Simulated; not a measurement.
## Bi2Te2PbS2 (R-3m): G0W0 against the exchange fraction of its start

Wanted: the sensitivity of G0W0 for Bi2Te2PbS2 (R-3m) to the exact-exchange fraction.

Program: an electronic-structure code. Level of theory: G0W0 on a series of starts, plane waves, PAW. Results are calculated unless marked as measured.

Most raw output is cut from this account.

In doubt: masses and optical values from hybrid runs of this build are listed as unsure, which bears on the screening that GW takes from such a start.

### Step 1. Set-up

It takes space group R-3m (No. 166, trigonal). The conventional cell has a = 4.270 Å, b = 4.270 Å, c = 40.413 Å, α = 90.00°, β = 90.00°, γ = 120.00°. Nearest to Bi lie 3 S at 3.02 Å and 3 Te at 3.04 Å. Nearest to Te lie 3 Bi at 3.04 Å. Nearest to Pb lie 6 S at 2.99 Å. Nearest to S lie 3 Pb at 2.99 Å and 3 Bi at 3.02 Å. Farther neighbours and most contacts between anions are not listed.

As a file:

```cif
data_structure
_symmetry_space_group_name_H-M 'R-3m:H'
_symmetry_Int_Tables_number 166
_cell_length_a 4.2701
_cell_length_b 4.2701
_cell_length_c 40.4129
_cell_angle_alpha 90.000
_cell_angle_beta 90.000
_cell_angle_gamma 120.000
_cell_volume 638.16
loop_
_atom_site_label
_atom_site_type_symbol
_atom_site_symmetry_multiplicity
_atom_site_Wyckoff_symbol
_atom_site_fract_x
_atom_site_fract_y
_atom_site_fract_z
_atom_site_occupancy
Bi1 Bi 6 c 0.66667 0.33333 0.91472 1
Te1 Te 6 c 0.00000 0.00000 0.87066 1
Pb1 Pb 3 a 0.00000 0.00000 0.00000 1
S1 S 6 c 0.33333 0.66667 0.95801 1
```

The cell and positions come from the Crystallography Open Database and are kept as given unless a step says otherwise. Spin-orbit coupling is left out unless a step names it.

### Step 2. Start PBE

Now the one-shot GW correction: screening in the RPA, then the self-energy of the levels asked for. This step takes PAW set soft_1 files.

This step: G0W0 on PBE, plane waves, PAW; PAW set soft_1.

input.yaml

```yaml
crystal:
  lattice:
    - [2.13505, 1.2326716922, 13.4709566667]
    - [-2.13505, 1.2326716922, 13.4709566667]
    - [0.0, -2.4653433845, 13.4709566667]
  atoms:
    - { symbol: Bi, position: [0.58139, 0.58139, 0.58139] }
    - { symbol: Bi, position: [0.41861, 0.41861, 0.41861] }
    - { symbol: Te, position: [0.87066, 0.87066, 0.87066] }
    - { symbol: Te, position: [0.12934, 0.12934, 0.12934] }
    - { symbol: Pb, position: [0.0, 0.0, 0.0] }
    - { symbol: S, position: [0.29134, 0.29134, 0.29134] }
    - { symbol: S, position: [0.70866, 0.70866, 0.70866] }
kpoints:
  mp_grid: { grid: [4, 4, 4] }
hamiltonian:
  xc: pbe
  pseudopotentials: { kind: paw, paw: { folder: soft_1 } }
scf:
  occupations: { method: fixed }
gw:
  n_empty_bands: 887
  ecut_chi: 150.0
  qp_bands: [v2, c2]
  qp_kpoints: band_edges
  screening: { model: contour_deformation }
```

The run is started by

```console
$ dft run input.yaml --threads 2 --pin off --max-ram 92160MiB --backend cuda --events-out ev --progress --plain --runs-dir out --devices 1 --max-vram 13GiB
```

Wall time 2 min (1 × NVIDIA H100 80GB HBM3 (shared by 6 runs) with 2 threads of AMD EPYC 7R13 (Zen 3), shared host); peak memory 3.9 GiB; 3.3 min of CPU time.

This step gave:

* bands summed: 931
* RPA ε∞ on this mesh (eigenvalues): 20.10, 20.10, 29.91
* plane waves in the screening matrix: 897
* q-points in the mesh: 64
* G0W0 gap on the mesh: 0.6318 eV
* k of the valence top: -0.5, -0.5, -0.5
* k of the conduction bottom: -0.5, -0.5, -0.5
* starting gap on the mesh: 0.3393 eV
* Z at the valence top: 0.7712
* Z at the conduction bottom: 0.7940
* least direct G0W0 gap on the computed points: 0.6318 eV

The gap on the mesh goes from 0.34 eV to 0.63 eV, a correction of +0.29 eV. Between the two edge states, bare exchange in place of the xc potential would open the gap by 3.00 eV, and correlation takes back 2.71 eV.

### Step 3. Start PBE with 5 % exact exchange

The share of exact exchange in the start is moved, to follow start and result together. These starts are built on PBE, whatever the semilocal base run was.

This step: G0W0 on PBE with a share 0.05 of exact exchange, plane waves, PAW; PAW set soft_1.

input.yaml, as its differences from that of step 2:

```diff
@@ -16,3 +16,3 @@
 hamiltonian:
-  xc: pbe
+  xc: { exchange: pbe, correlation: pbe, exx: { coeff: 0.05 } }
   pseudopotentials: { kind: paw, paw: { folder: soft_1 } }
```

It took 5.6 min on 1 × NVIDIA H100 80GB HBM3 (shared by 6 runs) with 2 threads; peak memory 4.7 GiB; 8 min of CPU time.

This step gave:

```
bands summed                                 : 931
RPA ε∞ on this mesh (eigenvalues)            : 17.61, 17.61, 19.94
plane waves in the screening matrix          : 897
q-points in the mesh                         : 64
G0W0 gap on the mesh                         : 0.6856 eV
k of the valence top                         : -0.5, -0.5, -0.5
k of the conduction bottom                   : -0.5, -0.5, -0.5
starting gap on the mesh                     : 0.5040 eV
Z at the valence top                         : 0.7736
Z at the conduction bottom                   : 0.7948
least direct G0W0 gap on the computed points : 0.6856 eV
```

Against the run with 4×4×4 mesh, 887 empty bands, screening to 150 eV, PAW set soft_1 files on PBE, the gap moves by +0.05 eV, while the start moved by +0.16 eV.

### Step 4. Start PBE with 10 % exact exchange

This step: G0W0 on PBE with a share 0.1 of exact exchange, plane waves, PAW; PAW set soft_1.

input.yaml, as its differences from that of step 3:

```diff
@@ -16,3 +16,3 @@
 hamiltonian:
-  xc: { exchange: pbe, correlation: pbe, exx: { coeff: 0.05 } }
+  xc: { exchange: pbe, correlation: pbe, exx: { coeff: 0.1 } }
   pseudopotentials: { kind: paw, paw: { folder: soft_1 } }
```

Run time: 5 min. Hardware: 1 × NVIDIA H100 80GB HBM3 (shared by 6 runs) with 2 threads; peak memory 4.7 GiB.

Numbers from this step:

| Property | Result |
| --- | --- |
| bands summed | 931 |
| RPA ε∞ on this mesh (eigenvalues) | 15.64, 15.64, 15.68 |
| plane waves in the screening matrix | 897 |
| G0W0 gap on the mesh | 0.7337 eV |
| k of the valence top | -0.5, -0.5, -0.5 |
| k of the conduction bottom | -0.5, -0.5, -0.5 |
| starting gap on the mesh | 0.6815 eV |
| least direct G0W0 gap on the computed points | 0.7337 eV |

Against the run with 4×4×4 mesh, 887 empty bands, screening to 150 eV, PAW set soft_1 files on PBE with 5 % exact exchange, the gap moves by +0.05 eV, while the start moved by +0.18 eV.

### Step 5. Start PBE with 15 % exact exchange

This step: G0W0 on PBE with a share 0.15 of exact exchange, plane waves, PAW; PAW set soft_1.

input.yaml, as its differences from that of step 4:

```diff
@@ -16,3 +16,3 @@
 hamiltonian:
-  xc: { exchange: pbe, correlation: pbe, exx: { coeff: 0.1 } }
+  xc: { exchange: pbe, correlation: pbe, exx: { coeff: 0.15 } }
   pseudopotentials: { kind: paw, paw: { folder: soft_1 } }
```

The job ended after 5.3 min (1 × NVIDIA H100 80GB HBM3 (shared by 6 runs) with 2 threads; peak memory 4.5 GiB; 7.5 min of CPU time).

Numbers from this step:

* bands summed: 931
* RPA ε∞ on this mesh (eigenvalues): 13.27, 14.04, 14.04
* plane waves in the screening matrix: 897
* G0W0 gap on the mesh: 0.7926 eV
* k of the valence top: -0.5, -0.5, -0.5
* k of the conduction bottom: -0.5, -0.5, -0.5
* starting gap on the mesh: 0.8699 eV
* least direct G0W0 gap on the computed points: 0.7926 eV

Against the run with 4×4×4 mesh, 887 empty bands, screening to 150 eV, PAW set soft_1 files on PBE with 10 % exact exchange, the gap moves by +0.06 eV, while the start moved by +0.19 eV.

### Step 6. Start PBE with 20 % exact exchange

This step: G0W0 on PBE with a share 0.2 of exact exchange, plane waves, PAW; PAW set soft_1.

input.yaml, as its differences from that of step 5:

```diff
@@ -16,3 +16,3 @@
 hamiltonian:
-  xc: { exchange: pbe, correlation: pbe, exx: { coeff: 0.15 } }
+  xc: { exchange: pbe, correlation: pbe, exx: { coeff: 0.2 } }
   pseudopotentials: { kind: paw, paw: { folder: soft_1 } }
```

It took 6.1 min on 1 × NVIDIA H100 80GB HBM3 (shared by 6 runs) with 2 threads; peak memory 4.5 GiB; 8.6 min of CPU time.

Numbers from this step:

```
bands summed                                 : 931
RPA ε∞ on this mesh (eigenvalues)            : 11.65, 12.72, 12.72
plane waves in the screening matrix          : 897
G0W0 gap on the mesh                         : 0.8551 eV
k of the valence top                         : -0.5, -0.5, -0.5
k of the conduction bottom                   : -0.5, -0.5, -0.5
starting gap on the mesh                     : 1.068 eV
least direct G0W0 gap on the computed points : 0.8551 eV
```

Against the run with 4×4×4 mesh, 887 empty bands, screening to 150 eV, PAW set soft_1 files on PBE with 15 % exact exchange, the gap moves by +0.06 eV, while the start moved by +0.20 eV.

### Step 7. Start PBE with 30 % exact exchange

This step: G0W0 on PBE with a share 0.3 of exact exchange, plane waves, PAW; PAW set soft_1.

input.yaml, as its differences from that of step 6:

```diff
@@ -16,3 +16,3 @@
 hamiltonian:
-  xc: { exchange: pbe, correlation: pbe, exx: { coeff: 0.2 } }
+  xc: { exchange: pbe, correlation: pbe, exx: { coeff: 0.3 } }
   pseudopotentials: { kind: paw, paw: { folder: soft_1 } }
```

Wall time 4.9 min (1 × NVIDIA H100 80GB HBM3 (shared by 6 runs) with 2 threads); peak memory 4.5 GiB; 7 min of CPU time.

This step gave:

| Item | Value |
| --- | --- |
| bands summed | 931 |
| RPA ε∞ on this mesh (eigenvalues) | 9.520, 10.67, 10.67 |
| plane waves in the screening matrix | 897 |
| G0W0 gap on the mesh | 0.9841 eV |
| k of the valence top | -0.5, -0.5, -0.5 |
| k of the conduction bottom | -0.5, -0.5, -0.5 |
| starting gap on the mesh | 1.489 eV |
| least direct G0W0 gap on the computed points | 0.9841 eV |

Against the run with 4×4×4 mesh, 887 empty bands, screening to 150 eV, PAW set soft_1 files on PBE with 20 % exact exchange, the gap moves by +0.13 eV, while the start moved by +0.42 eV.

### Step 8. Start Hartree-Fock

This step: G0W0 on Hartree-Fock, plane waves, PAW; PAW set soft_1.

input.yaml, as its differences from that of step 7:

```diff
@@ -16,3 +16,3 @@
 hamiltonian:
-  xc: { exchange: pbe, correlation: pbe, exx: { coeff: 0.3 } }
+  xc: hf
   pseudopotentials: { kind: paw, paw: { folder: soft_1 } }
```

Run time: 6.9 min. Hardware: 1 × NVIDIA H100 80GB HBM3 (shared by 6 runs) with 2 threads; peak memory 4.4 GiB; 9.5 min of CPU time.

Numbers from this step:

| Quantity | Value |
| --- | --- |
| bands summed | 931 |
| RPA ε∞ on this mesh (eigenvalues) | 4.345, 4.788, 4.788 |
| plane waves in the screening matrix | 897 |
| G0W0 gap on the mesh | 1.886 eV |
| k of the valence top | -0.5, -0.5, -0.5 |
| k of the conduction bottom | -0.5, -0.5, -0.5 |
| starting gap on the mesh | 5.167 eV |
| least direct G0W0 gap on the computed points | 1.886 eV |

Against the run with 4×4×4 mesh, 887 empty bands, screening to 150 eV, PAW set soft_1 files on PBE with 30 % exact exchange, the gap moves by +0.90 eV, while the start moved by +3.68 eV.

### Step 9. The series

All with 4×4×4 mesh, 887 empty bands, screening to 150 eV, PAW set soft_1 files. The hybrids mix exact exchange into PBE; the row at zero is PBE, and that at one is Hartree-Fock, without correlation. Times are wall times on 1 × NVIDIA H100 80GB HBM3 (shared by 6 runs) with 2 threads of AMD EPYC 7R13 (Zen 3), shared host, good to a factor of about two.

| exact-exchange fraction | starting gap (eV) | G0W0 gap (eV) | shift (eV) | mean RPA ε∞ | time |
| --- | --- | --- | --- | --- | --- |
| 0 | 0.34 | 0.63 | +0.29 | 23.37 | 2 min |
| 0.05 | 0.50 | 0.69 | +0.18 | 18.39 | 5.6 min |
| 0.1 | 0.68 | 0.73 | +0.05 | 15.65 | 5 min |
| 0.15 | 0.87 | 0.79 | −0.08 | 13.78 | 5.3 min |
| 0.2 | 1.07 | 0.86 | −0.21 | 12.36 | 6.1 min |
| 0.3 | 1.49 | 0.98 | −0.50 | 10.29 | 4.9 min |
| 1 | 5.17 | 1.89 | −3.28 | 4.64 | 6.9 min |

How the two edges are built up, in eV (the quasiparticle level is the starting level plus Σx plus Σc less Vxc):

| run | edge | start | Σx | Σc | Vxc | Z | QP |
| --- | --- | --- | --- | --- | --- | --- | --- |
| PBE | valence top | 8.40 | -15.15 | -0.09 | -14.81 | 0.77 | 7.97 |
| PBE | conduction bottom | 8.74 | -9.49 | -2.80 | -12.15 | 0.79 | 8.61 |
| Hartree-Fock | valence top | 7.22 | -16.01 | 0.45 | -15.97 | 0.87 | 7.64 |
| Hartree-Fock | conduction bottom | 12.38 | -8.00 | -2.88 | -8.02 | 0.88 | 9.52 |

For a hybrid start, Vxc holds its share of exact exchange.

### Step 10. Summary of results

| Quantity | Value |
| --- | --- |
| PBE | start 0.34 eV, G0W0 0.63 eV |
| PBE with 5 % exact exchange | start 0.50 eV, G0W0 0.69 eV |
| PBE with 10 % exact exchange | start 0.68 eV, G0W0 0.73 eV |
| PBE with 15 % exact exchange | start 0.87 eV, G0W0 0.79 eV |
| PBE with 20 % exact exchange | start 1.07 eV, G0W0 0.86 eV |
| PBE with 30 % exact exchange | start 1.49 eV, G0W0 0.98 eV |
| Hartree-Fock | start 5.17 eV, G0W0 1.89 eV |
| known limits | not at the basis limit; model gap, bands may invert with spin-orbit coupling; no spin-orbit coupling |

In words: From 0 to 1 the starting gap changes by +4.83 eV and the G0W0 gap by +1.25 eV, while the mean ε∞ goes from 23.37 to 4.64. The correction changes sign near 0.12, where start and G0W0 agree at about 0.76 eV; one over ε∞ there is 0.07. Bands and cutoff are finite, so the gap is not at the basis limit. The miss can reach some tenths of an eV and take either sign; the mesh is an error of its own. The program warns that the mesh is coarse for exact exchange, which bears on the hybrid start's gap. Where an edge is built on 6p states of lead, bismuth or thallium, scalar-relativistic gaps usually stand too wide, by a few tenths to over one eV. With atoms this heavy and so narrow a gap, spin-orbit coupling can invert the bands. These scalar-relativistic gaps are then model values, not to be set against experiment, and a spin-orbit change taken from DFT can't simply be added. The program marks a band-edge row as in doubt, so the gap is less sure than its digits.

[Paths, hosts, dates, memory and timing lines, banners, echoed tables and standing remarks are left out of the program output.]

[Logs are printed without paths, hosts, clocks, repeated set-up lines and the standing remarks that a program may print on its own settings, such as how far it seeks lower states.]

[Runs of the session that timed out or met a known fault of the program may be left out.]

[Cells called generated may have been cut or substituted from an entry of the Crystallography Open Database or the Materials Project.]

[Hosts, paths, dates, database ids (printed as entryN), source tags and the programs' standing remarks are cut or masked in the printed files.]
